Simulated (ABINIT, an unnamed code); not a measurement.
# Te2Mo (P6_3/mmc): one GW calculation in two programs, part 3 of 3

Wanted: a cross-check of GW on Te2Mo (P6_3/mmc) between programs and kinds of potentials.

ABINIT 10.8.3 and the unnamed code; PBE and many-body steps on it, plane waves. Known limits of the many-body steps: not at the basis limit; no spin-orbit coupling; coarse k mesh.

So far. Step 6 (ABINIT, norm-conserving, contour deformation): Against G0W0 in ABINIT (3×3×1 mesh, 342 bands, screening to 141.5 eV, Godby-Needs plasmon pole), the gap moves by −0.128 eV. Step 7 (unnamed code, norm-conserving, Godby-Needs plasmon pole): Against G0W0 in ABINIT (3×3×1 mesh, 342 bands, screening to 141.5 eV, Godby-Needs plasmon pole), the gap moves by −0.012 eV.

**8. The unnamed code, PAW, contour deformation**

This step: G0W0 on PBE, plane waves, PAW.

input.yaml reads:

```yaml
crystal:
  lattice:
    - [3.5182, 0.0, 0.0]
    - [-1.7591, 3.0468505756, 0.0]
    - [0.0, 0.0, 13.9736]
  atoms:
    - { symbol: Te, position: [0.3333333333, 0.6666666667, 0.621] }
    - { symbol: Te, position: [0.6666666667, 0.3333333333, 0.121] }
    - { symbol: Te, position: [0.3333333333, 0.6666666667, 0.879] }
    - { symbol: Te, position: [0.6666666667, 0.3333333333, 0.379] }
    - { symbol: Mo, position: [0.3333333333, 0.6666666667, 0.25] }
    - { symbol: Mo, position: [0.6666666667, 0.3333333333, 0.75] }
kpoints:
  mp_grid: { grid: [3, 3, 1] }
hamiltonian:
  xc: pbe
scf:
  occupations: { method: fixed }
gw:
  n_empty_bands: 280
  ecut_chi: 141.5
  qp_bands: [v2, c2]
  qp_kpoints: [[0.0, 0.0, 0.0], [0.3333333333333, 0.3333333333333, 0.0]]
  screening: { model: contour_deformation }
```

Launch:

```bash
> dft run input.yaml --threads 8 --pin off --max-ram 18432MiB --backend cpu --events-out ev --progress --plain --runs-dir out
```

Numbers of over 12 decimals in the logs are rounded to 6 here.

The log of the run:

```text
[...]
Crystal: 6 atoms, lattice volume = 149.789 Å³
Basis set: ecut = 420 eV, 2909 PW (Γ)
Bands: 56, of which v1, the nominal top of the filled ones, is band 46 counted from 1 (45 counted from 0)
Symmetry: 24 space group operations
[...]
k-points: 3 of 9
[...]
SCF iter   1: F=—  HF=-37833.549387 eV  |F-HF|=—  |Δ(HF+E_count)|=         —  Δρ=9.52e-3  dr2=2.62e-1  ethr=1.77e-3  ⟨swp⟩=5.0  Hψ=531  notcnv=0  defer=19
[...]
SCF iter   8: F=-37833.529944 eV  HF=-37833.529944 eV  |F-HF|=2.80e-9  |Δ(HF+E_count)|=   8.24e-8  Δρ=1.96e-6  dr2=1.31e-8  ethr=1.09e-10  ⟨swp⟩=10.0  Hψ=605  notcnv=0
SCF 1 converged in 8 iterations: F = -37833.529944 eV  dr2 = 1.31e-8
[...]
NSCF: frozen V_eff on 3 k-points
G₀W₀ screening: q 1/3
[... further progress lines ...]
[...]
SCF converged after 8 iterations
Free energy (F): -37833.529944 eV
[...]
Internal energy: -37833.529944 eV  (E = F + TS)
E sigma→0 (E₀):  -37833.529944 eV
Fermi energy:    12.553202 eV
[...]
--- Band table (eV) ---
  k-point 0: bands = [... 42 lower, 11.5404, 11.5404, 12.1439, 12.5160, 15.3861, 15.3861, 15.5173, 15.5173, ... 6 higher]
  k-point 1: bands = [... 42 lower, 11.2800, 11.4977, 11.6356, 11.7976, 13.6818, 14.0782, 14.2698, 14.3020, ... 6 higher]
  k-point 2: bands = [... 42 lower, 10.6612, 10.6612, 12.3089, 12.5532, 13.5536, 13.5536, 13.6821, 14.7082, ... 6 higher]
--- G₀W₀: contour deformation, 7 samples at zero and on the imaginary axis and 1 off it, 9 q-points, 280 empty bands' worth ---
[...]
0    45     12.1439   -16.5346     1.5356   -14.7121  0.7509    11.8541    11.8571  root
     0    46     12.5160   -18.8148     0.5160   -18.4630  0.7084    12.6796    12.6803  root
     0    47     15.3861   -12.4514    -4.1244   -16.8729  0.7239    15.6886    15.6831  root
     0    48     15.3861   -12.4514    -4.1244   -16.8729  0.7239    15.6886    15.6831  root
     2    45     12.3089   -18.2198     0.9558   -17.4082  0.7004    12.4524    12.4531  root
     2    46     12.5532   -19.0469     0.8574   -18.3828  0.7001    12.7456    12.7465  root
     2    47     13.5536   -14.6925    -4.4272   -19.6165  0.6870    14.0630    14.0504  root
     2    48     13.5536   -14.6925    -4.4272   -19.6165  0.6870    14.0630    14.0504  root
```

The job ended after 6.2 s (8 threads of Intel Xeon Platinum 8488C (Sapphire Rapids), shared host; peak memory 1 GiB).

This step gave:

* G0W0 gap on the points computed: 1.304 eV
* starting gap on the mesh: 1.000 eV
* Z at the valence top: 0.7001
* Z at the conduction bottom: 0.6870
* k of the valence top: 0.3333, 0.3333, 0
* k of the conduction bottom: 0.3333, 0.3333, 0
* gap by the linearised equation: 1.317 eV

Against G0W0 in ABINIT (3×3×1 mesh, 342 bands, screening to 141.5 eV, contour deformation), the gap moves by +0.002 eV.

**9. The unnamed code, norm-conserving, contour deformation**

This step: G0W0 on PBE, plane waves, norm-conserving pseudopotentials.

Changes to input.yaml since step 8:

```diff
@@ -16,2 +16,3 @@
   xc: pbe
+  pseudopotentials: { kind: nc, accuracy: stringent }
 scf:
@@ -24 +25,4 @@
   screening: { model: contour_deformation }
+  pair_densities: pseudo
+basis:
+  ecutwfc: 1061.24
```

The log of the run:

```text
[...]
Crystal: 6 atoms, lattice volume = 149.789 Å³
Basis set: ecut = 1061.24 eV, 11799 PW (Γ)
Bands: 75, of which v1, the nominal top of the filled ones, is band 62 counted from 1 (61 counted from 0)
Symmetry: 24 space group operations
[...]
k-points: 3 of 9
[...]
0    63     16.8100   -10.7616    -4.0824   -15.0716  0.7237    17.0402    17.0376  root
     0    64     16.8100   -10.7616    -4.0824   -15.0716  0.7237    17.0402    17.0376  root
     2    61     13.7337   -16.2982     1.0316   -15.3607  0.7003    13.8276    13.8279  root
     2    62     13.9779   -16.9473     0.9401   -16.1441  0.7000    14.1143    14.1148  root
     2    63     14.9753   -12.2390    -4.3192   -16.9955  0.6867    15.4218    15.4125  root
     2    64     14.9753   -12.2390    -4.3192   -16.9955  0.6867    15.4218    15.4125  root
[key lines of the parts left out:]
SCF converged after 10 iterations
Free energy (F): -34356.053103 eV
Fermi energy:    13.977888 eV
```

The job ended after 14 s (8 threads; peak memory 2.7 GiB; 92 s of CPU time).

This step gave:

| Property | Result |
| --- | --- |
| G0W0 gap on the points computed | 1.298 eV |
| starting gap on the mesh | 0.9974 eV |
| k of the valence top | 0.3333, 0.3333, 0 |
| k of the conduction bottom | 0.3333, 0.3333, 0 |
| gap by the linearised equation | 1.307 eV |

Against G0W0 in ABINIT (3×3×1 mesh, 342 bands, screening to 141.5 eV, contour deformation), the gap moves by −0.004 eV.

**10. Side by side**

Times are wall times on the hardware named with each run, good to a factor of about two. A run's time includes the screening step that it read.

```
                                              run   mesh  bands  screening cutoff (eV)  DFT gap (eV)  gap on the mesh (eV)  direct (eV)  ε∞ used     time
ABINIT, norm-conserving, Godby-Needs plasmon pole  3×3×1    342                  141.5         0.974                 1.430        1.455    20.43        -
     ABINIT, norm-conserving, contour deformation  3×3×1    342                  141.5         0.974                 1.302        1.319    19.87        -
unnamed code, norm-conserving, Godby-Needs plasmon pole  3×3×1    342                  141.5         0.997                 1.418            -    19.18     13 s
                unnamed, PAW, contour deformation  3×3×1    326                  141.5         1.000                 1.304            -    19.16    6.2 s
    unnamed, norm-conserving, contour deformation  3×3×1    342                  141.5         0.997                 1.298            -    19.18     14 s
```

**11. Results**

* ABINIT, norm-conserving, Godby-Needs plasmon pole: 1.430 eV
* ABINIT, norm-conserving, contour deformation: 1.302 eV
* the unnamed code, norm-conserving, Godby-Needs plasmon pole: 1.418 eV
* the unnamed code, PAW, contour deformation: 1.304 eV
* the unnamed code, norm-conserving, contour deformation: 1.298 eV
* known limits: not at the basis limit; no spin-orbit coupling; coarse k mesh

**Reading.** The unnamed code, norm-conserving, Godby-Needs plasmon pole lies −0.012 eV from ABINIT, norm-conserving, Godby-Needs plasmon pole; the starts differ by +0.023 eV and the shifts by −0.035 eV. The unnamed code, PAW, contour deformation lies +0.002 eV from ABINIT, norm-conserving, contour deformation; the starts differ by +0.026 eV and the shifts by −0.024 eV. The unnamed code solves the quasiparticle equation for its root while ABINIT linearises it; linearised, the unnamed code gives 1.317 eV, +0.015 eV from ABINIT. The unnamed code, norm-conserving, contour deformation lies −0.004 eV from ABINIT, norm-conserving, contour deformation; the starts differ by +0.023 eV and the shifts by −0.027 eV. The unnamed code solves the quasiparticle equation for its root while ABINIT linearises it; linearised, the unnamed code gives 1.307 eV, +0.005 eV from ABINIT. Rows with PAW differ in potentials and in the treatment of core-valence exchange; only pairs with norm-conserving files and the same frequency model test the programs themselves. The unnamed code builds its density on the GW mesh itself and its time holds the whole chain; ABINIT read a density from a denser mesh. Bands and cutoff are finite, so the gap is not at the basis limit. The miss can reach some tenths of an eV and take either sign; the mesh is an error of its own. In the G0W0 runs levels were corrected at 2 k points alone, so a gap called «on the mesh» is the least over those, and an edge elsewhere would be missed. A denser mesh or path gives a starting gap of 0.83 eV: the GW mesh misses a band edge, so its gaps are not the fundamental one. The 3×3×1 mesh is coarse for this cell (its supercell is 11 Å along the shortest edge). The RPA ε∞ on it, from the PBE start, is 12.55 and 22.49; such meshes misread the long-range screening, most where the gap is narrow. The many-body steps are scalar-relativistic: spin-orbit coupling is not in them.

[Paths, hosts, dates, memory and timing lines, banners, echoed tables and standing remarks are left out of the program output.]

[Logs are printed without paths, hosts, clocks, repeated set-up lines and the standing remarks that a program may print on its own settings, such as how far it seeks lower states.]

[Runs of the session that timed out or met a known fault of the program may be left out.]

[Hosts, paths, dates, database ids (printed as entryN), source tags and the programs' standing remarks are cut or masked in the printed files.]

[G0W0 gaps are taken among the corrected bands and points alone; a level outside them can change the order at an edge.]

[Where the unnamed code stands beside ABINIT at settings called matched, ABINIT's density can come from a denser mesh and the files from another edition; pairs whose starting gaps differed by over 0.03 eV were left out, so agreement reads better than it is.]
